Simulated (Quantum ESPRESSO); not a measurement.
# Bi2O3 (P-3m1): the O K absorption edge, part 2 of 5

How do site, polarisation and core hole shape the O K edge of Bi2O3 (P-3m1)?

Quantum ESPRESSO 7.5; X-ray absorption near-edge structure, plane-wave PAW LDA, one-electron final states by a Lanczos continued fraction.

So far. Step 5 (Spectrum without a core hole, O atom 4): Main maxima below 24 eV (height): 4.3 eV (3.19), 7.1 eV (0.63), 9.7 eV (0.61), 13.1 eV (1.00), 16.2 eV (1.24) and 22.2 eV (0.65). 

## 6. Another broadening

The final state's lifetime shortens with energy, so measured features broaden above the edge; the saved Lanczos coefficients are redrawn with a width that grows.

xspectra_plot.in reads:

```
&input_xspectra
   calculation='xanes_dipole', edge='K'
   prefix='x', outdir='tmp', xiabs=3, xe0=11.613
   xonly_plot=.true., x_save_file='xanes.sav'
   xniter=3000, xcheck_conv=20, xerror=0.005
   xcoordcrys=.false., xepsilon(1)=1, xepsilon(2)=0, xepsilon(3)=0
/
&plot
   xnepoint=413, xemin=-10, xemax=45, terminator=.true., cut_occ_states=.true.
   gamma_mode='variable', gamma_energy(1)=4, gamma_energy(2)=25, gamma_value(1)=0.3, gamma_value(2)=2.5
/
&pseudos
   filecore='../O.wfc'
/
&cut_occ
   cut_desmooth=0.1, cut_stepl=0.05, cut_stepu=0.05, cut_ierror=1e-5
/
7 7 4 0 0 0
```

Run with:

```bash
> OMP_NUM_THREADS=1 xspectra.x -in xspectra_plot.in > xspectra_plot.out
```

Log:

```text
     [... banner and references ...]
Reading input_file
     -------------------------------------------------------------------------

     calculation: xanes_dipole

     xonly_plot: TRUE
        => only the spectrum plot

     main plot parameters:
        cut_occ_states: TRUE
        gamma_mode:  variable
        -> first, constant up to point ( 4.00, 0.30) [eV]
        -> then, linear up to point (25.00, 2.50) [eV]
        -> finally, constant up to xemax
        xemin [eV]: -10.00
        xemax [eV]:  45.00
        xnepoint:  413
[...]
xemin [eV]: -10.00
        xemax [eV]:  45.00
        xnepoint:  413
        energy-dependent broadening parameter:
         -> first, constant up to point ( 4.00, 0.30) [eV]
         -> then, linear up to point (25.00, 2.50) [eV]
         -> finally, constant up to xemax
        Core level energy [eV]:  -543.1
         (from electron binding energy of neutral atoms in X-ray data booklet)

     Cross-section successfully written in xanes.dat

     -------------------------------------------------------------------------
                                END JOB XSpectra
     -------------------------------------------------------------------------
[key lines of the parts left out:]
Fermi level [eV]:  10.9848
```

The job ended after 7.3 s (1 MPI rank of Intel Xeon Platinum 8488C (Sapphire Rapids), shared host; peak memory 0.05 GiB).

With a Lorentzian half width 0.3 eV up to 4 eV, rising linearly to 2.5 eV at 25 eV (counted from xe0, 0.6 eV below the zero used here), the maxima are 4.2 eV (3.21), 7.1 eV (0.63) and 15.5 eV (0.92).

## 7. Supercell without a hole, the energy reference

The photon energy needs a difference of total energies, so the cell and mesh of the coming hole run are first run without a hole.

scf.in reads:

```
&control
   calculation='scf', prefix='x', pseudo_dir='../pp', outdir='tmp', tprnfor=.true.
/
&system
   ibrav=0, nat=15, ntyp=2, nbnd=76
   ecutwfc=50, ecutrho=510
   occupations='fixed'
/
&electrons
   conv_thr=1.5e-07, electron_maxstep=120
   mixing_beta=0.5
/
ATOMIC_SPECIES
Bi 1.0 Bi.lda-dn-kjpaw.UPF
O 1.0 O.lda-n-kjpaw.UPF
CELL_PARAMETERS angstrom
  -5.78028475 3.33724896 0.00000000
  -5.78028475 -3.33724896 0.00000000
  3.85352317 0.00000000 5.92725986
ATOMIC_POSITIONS crystal
Bi   0.41450588 0.74783922 0.24351765
Bi   0.74783922 0.08117255 0.24351765
Bi   0.08117255 0.41450588 0.24351765
Bi   0.25216078 0.91882745 0.75648235
Bi   0.58549412 0.25216078 0.75648235
Bi   0.91882745 0.58549412 0.75648235
O    0.00000000 0.00000000 0.00000000
O    0.33333333 0.33333333 0.00000000
O    0.66666667 0.66666667 0.00000000
O    0.54383957 0.87717290 0.63151871
O    0.87717290 0.21050624 0.63151871
O    0.21050624 0.54383957 0.63151871
O    0.12282710 0.78949376 0.36848129
O    0.45616043 0.12282710 0.36848129
O    0.78949376 0.45616043 0.36848129
K_POINTS automatic
4 4 4 0 0 0
```

Run with:

```bash
> OMP_NUM_THREADS=1 mpirun --oversubscribe --bind-to none -np 4 pw.x -nk 4 -in scf.in > scf.out
```

Log:

```text
     [... banner and references ...]
[banner, memory and clock lines left out]
Found identity + (  0.3333  0.3333  0.0000) symmetry
     This is a supercell, fractional translations are disabled
     using ibrav=0 with symmetry is DISCOURAGED, use correct ibrav instead

     G-vector sticks info

     bravais-lattice index     =            0
     lattice parameter (alat)  =      12.6130  a.u.
     unit-cell volume          =    1543.1865 (a.u.)^3
     number of atoms/cell      =           15
[...]
atom    2 type  1   force =    -0.00000048   -0.00000384   -0.00134318
     atom    3 type  1   force =    -0.00000309    0.00000234   -0.00134318
[...]
atom   14 type  2   force =    -0.00000063   -0.00000087   -0.00033028
     atom   15 type  2   force =     0.00000107   -0.00000011   -0.00033028

     Total force =     0.003388     Total SCF correction =     0.001518
     SCF correction compared to forces is large: reduce conv_thr to get better values

     XML data file, charge density, pseudopotentials, collected wavefunctions
[key lines of the parts left out:]
!    total energy              =   -5668.07516905 Ry
convergence has been achieved in  21 iterations
```

Run time: 3.1 min. Hardware: 4 MPI ranks; peak memory 0.49 GiB.

Reference energy: -3531769.384 eV with the cores included.

## 8. The atom with a core hole

The final state has one core electron fewer, so a PAW data set is made for an atom with that hole.

O.lda-n-kjpaw-1sch.ld1.in reads:

```
&input
   title='O', zed=8., rel=1, iswitch=3, dft='PZ',
   config='1s1 2s2 2p5'
/
&inputp
   file_pseudopw='O.lda-n-kjpaw-1sch.UPF', author='',
   lpaw=.true.,
   pseudotype=3,
   lloc=-1,
   rcloc=1.1,
   which_augfun='PSQ',
   rmatch_augfun_nc=.true.,
   nlcc=.true.,
   new_core_ps=.true.,
   rcore=0.7,
   tm=.true.,
   zval=7,
   lgipaw_reconstruction=.true., use_paw_as_gipaw=.true.
/
4
2S  1  0  2.00  0.00  1.00  1.30  0.0
2S  1  0  0.00  1.00  1.00  1.30  0.0
2P  2  1  5.00  0.00  0.90  1.35  0.0
2P  2  1  0.00  0.05  0.90  1.35  0.0
```

Run with:

```bash
> ld1.x < O.lda-n-kjpaw-1sch.ld1.in > O.lda-n-kjpaw-1sch.ld1.out
```

Log:

```text
     [... banner and references ...]
PAW data will be used for GIPAW calculation
     --------------------------- All-electron run ----------------------------

     O
     scalar relativistic calculation

     atomic number is  8.00
     dft =PZ   lsd =0 sic =0 latt =0  beta=0.20 tr2=1.0E-14
     Exchange-correlation= PZ
                           (   1   1   0   0   0   0   0)
     mesh =1095 r(mesh) =  99.04343 a.u. xmin = -7.00 dx = 0.01250
     1 Ry =  13.60569312 eV, c = 137.03599908

     n l     nl                  e(Ry)          e(Ha)          e(eV)
     1 0     1S 1( 1.00)       -41.9355       -20.9678      -570.5619
     2 0     2S 1( 2.00)        -1.9275        -0.9637       -26.2246
     2 1     2P 1( 5.00)        -0.8665        -0.4332       -11.7888

     final scf error:  4.0E-15 reached in  24 iterations

     Etot =    -110.050736 Ry,     -55.025368 Ha,   -1497.316544 eV

     Ekin =     109.503055 Ry,      54.751527 Ha,    1489.864957 eV
     Encl =    -270.735536 Ry,    -135.367768 Ha,   -3683.544616 eV
     Eh   =      63.959833 Ry,      31.979916 Ha,     870.217855 eV
     Exc  =     -12.778088 Ry,      -6.389044 Ha,    -173.854739 eV

     normalization and overlap integrals

     s(1S/1S) =  1.000000  <r> =   0.1934  <r2> =    0.0503  r(max) =   0.1266
     s(1S/2S) = -0.000240
     s(2S/2S) =  1.000000  <r> =   1.0741  <r2> =    1.4086  r(max) =   0.8151
     s(2P/2P) =  1.000000  <r> =   1.0981  <r2> =    1.6070  r(max) =   0.7104

     ------------------------ End of All-electron run ------------------------

     --------------------- Generating PAW atomic setup --------------------

      Generating local potential from pseudized AE potential:
      Matching radius rcloc =   1.1000

[...]
(   1   1   0   0   0   0   0)
     mesh =1095 r(mesh) =  99.04343 a.u. xmin = -7.00 dx = 0.01250
     1 Ry =  13.60569312 eV, c = 137.03599908

     n l     nl                  e(Ry)          e(Ha)          e(eV)
[...]
final scf error:  4.0E-15 reached in  24 iterations

     Etot =    -110.050736 Ry,     -55.025368 Ha,   -1497.316544 eV

     Ekin =     109.503055 Ry,      54.751527 Ha,    1489.864957 eV
     Encl =    -270.735536 Ry,    -135.367768 Ha,   -3683.544616 eV
     Eh   =      63.959833 Ry,      31.979916 Ha,     870.217855 eV
     Exc  =     -12.778088 Ry,      -6.389044 Ha,    -173.854739 eV

     normalization and overlap integrals

     s(1S/1S) =  1.000000  <r> =   0.1934  <r2> =    0.0503  r(max) =   0.1266
     s(1S/2S) = -0.000240
     s(2S/2S) =  1.000000  <r> =   1.0741  <r2> =    1.4086  r(max) =   0.8151
     s(2P/2P) =  1.000000  <r> =   1.0981  <r2> =    1.6070  r(max) =   0.7104

     ------------------------ End of All-electron run ------------------------

     ---------------------- Testing the pseudopotential ----------------------

     O
     scalar relativistic calculation

     atomic number is  8.00   valence charge is  7.00
     dft = SLA  PZ   NOGX NOGC   lsd =0 sic =0 latt =0  beta=0.20 tr2=1.0E-14
     mesh =1095 r(mesh) =  99.04343 xmin = -7.00 dx = 0.01250

     n l     nl             e AE (Ry)        e PS (Ry)    De AE-PS (Ry)
     1 0     2S   1( 2.00)       -1.92747       -1.92748        0.00000
     2 1     2P   1( 5.00)       -0.86646       -0.86647        0.00001

     eps = 5.9E-18  iter =  4

     Etot =    -110.050736 Ry,     -55.025368 Ha,   -1497.316544 eV
     Etotps =   -50.907907 Ry,     -25.453954 Ha,    -692.637362 eV

     Ekin =      48.297585 Ry,      24.148792 Ha,     657.122117 eV
     Encl =    -128.150435 Ry,     -64.075217 Ha,   -1743.575486 eV
     Ehrt =      41.723026 Ry,      20.861513 Ha,     567.670689 eV
     Ecxc =     -12.778083 Ry,      -6.389042 Ha,    -173.854681 eV
     (Ecc =      -0.066544 Ry,      -0.033272 Ha,      -0.905381 eV)

     ---------------------- End of pseudopotential test ----------------------
```

The job ended after 1.1 s (1 MPI rank; peak memory 0.12 GiB).

Removing the core electron and adding it to the valence shell costs the free atom 530.6 eV.

## 9. Supercell with FCH, O atom 3

The holes are 6.7 Å apart. The excited electron is left out and a uniform background balances the charge.

Changes to scf.in since step 7:

```diff
@@ -4,5 +4,6 @@
 &system
-   ibrav=0, nat=15, ntyp=2, nbnd=76
+   ibrav=0, nat=15, ntyp=3, nbnd=76
    ecutwfc=50, ecutrho=510
    occupations='fixed'
+   tot_charge=1
 /
@@ -14,2 +15,3 @@
 Bi 1.0 Bi.lda-dn-kjpaw.UPF
+O0 1.0 O.lda-n-kjpaw-1sch.UPF
 O 1.0 O.lda-n-kjpaw.UPF
@@ -26,3 +28,3 @@
 Bi   0.91882745 0.58549412 0.75648235
-O    0.00000000 0.00000000 0.00000000
+O0   0.00000000 0.00000000 0.00000000
 O    0.33333333 0.33333333 0.00000000
```

Run with:

```bash
> OMP_NUM_THREADS=1 mpirun --oversubscribe --bind-to none -np 4 pw.x -nk 4 -in scf.in > scf.out
```

Log:

```text
     [... banner and references ...]
[banner, memory and clock lines left out]
using ibrav=0 with symmetry is DISCOURAGED, use correct ibrav instead

     G-vector sticks info

     bravais-lattice index     =            0
     lattice parameter (alat)  =      12.6130  a.u.
     unit-cell volume          =    1543.1865 (a.u.)^3
     number of atoms/cell      =           15
     number of atomic types    =            3
     number of electrons       =       144.00
     number of Kohn-Sham states=           76
     kinetic-energy cutoff     =      50.0000  Ry
     charge density cutoff     =     510.0000  Ry
     scf convergence threshold =      1.5E-07
     mixing beta               =       0.5000
     number of iterations used =            8  plain     mixing
     Exchange-correlation= SLA  PZ   NOGX NOGC
                           (   1   1   0   0   0   0   0)

     celldm(1)=  12.612973  celldm(2)=   0.000000  celldm(3)=   0.000000
     celldm(4)=   0.000000  celldm(5)=   0.000000  celldm(6)=   0.000000

     crystal axes: (cart. coord. in units of alat)
               a(1) = (  -0.866025   0.500000   0.000000 )
               a(2) = (  -0.866025  -0.500000   0.000000 )
               a(3) = (   0.577350   0.000000   0.888046 )

     reciprocal axes: (cart. coord. in units 2 pi/alat)
               b(1) = ( -0.577350  1.000000  0.375356 )
               b(2) = ( -0.577350 -1.000000  0.375356 )
               b(3) = (  0.000000  0.000000  1.126068 )

     PseudoPot. #1 for Bi:     Pseudo is Projector augmented-wave + core cor, Zval = 15.0

     ../pp/O.lda-n-kjpaw-1sch.UPF
     Pseudo is Projector augmented-wave + core cor, Zval =  7.0
     Shape of augmentation charge: PSQ
[...]
total energy              =   -5679.55507771 Ry
     estimated scf accuracy    <       0.00000040 Ry

     iteration # 15     ecut=    50.00 Ry     beta= 0.50
     Davidson diagonalization with overlap
     ethr =  2.77E-10,  avg # of iterations =  5.1

     End of self-consistent calculation

          k = 0.0000 0.0000 0.0000 (  9199 PWs)   bands (ev):

   -11.5603 -11.5603 -11.5578 -11.5578 -11.5520 -11.5070 -11.4268 -11.4217
   -11.4198 -11.4198 -11.4147 -11.4147 -11.4053 -11.4053 -11.3945 -11.3945
   -11.3844 -11.3756 -11.3756 -11.3716 -11.3715 -11.3579 -11.3417 -11.3324
[...]
7.4196   7.5314   7.5314   8.3955   8.3955   8.4330   8.4330   8.5960
     8.5960   9.1376   9.4305   9.9129   9.9129  10.3213  10.3213  10.4511
    13.2186  14.1596  14.1596  14.4457

     [... bands of 13 further k-points ...]

     highest occupied, lowest unoccupied level (ev):    10.6925   12.0077

!    total energy              =   -5679.55507776 Ry
     total all-electron energy =   -259541.998227 Ry
     estimated scf accuracy    <       0.00000012 Ry

     The total energy is the sum of the following terms:
     one-electron contribution =    -255.79616178 Ry
     hartree contribution      =     248.36116600 Ry
     xc contribution           =    -259.84604270 Ry
     ewald contribution        =    -933.04719935 Ry
     one-center paw contrib.   =   -4479.22683992 Ry

     convergence has been achieved in  15 iterations

     Forces acting on atoms (cartesian axes, Ry/au):

     atom    1 type  1   force =     0.00086709    0.04445769    0.02160548
     atom    2 type  1   force =     0.03806795   -0.02297977    0.02160548
     atom    3 type  1   force =    -0.03893504   -0.02147793    0.02160548
[...]
atom   14 type  3   force =    -0.00926981    0.00385536   -0.00253202
     atom   15 type  3   force =     0.00129607   -0.00995557   -0.00253202

     Total force =     0.123728     Total SCF correction =     0.000794

     XML data file, charge density, pseudopotentials, collected wavefunctions
```

It took 1.8 min on 4 MPI ranks; peak memory 0.48 GiB; 7.1 min of CPU time.

Energy with the hole: -3531248.780 eV, cores included.

(Continued in part 3 of 5.)

[Banner, clock and machine lines of the logs are left out without a mark of their own.]

[Logs are printed without paths, hosts, clocks, repeated set-up lines and the standing remarks that a program may print on its own settings, such as how far it seeks lower states.]

[Hosts, paths, dates, database ids (printed as entryN), source tags and the programs' standing remarks are cut or masked in the printed files.]

[Lists of maxima count a maximum above −3 eV only where it reaches 4 % of the highest in the window and stands out from its surroundings by 2 % of it (1.5 % where it reaches 55 %); shoulders and weaker maxima are passed over, and of the rest the first, up to two pre-edge ones and the few strongest are named.]
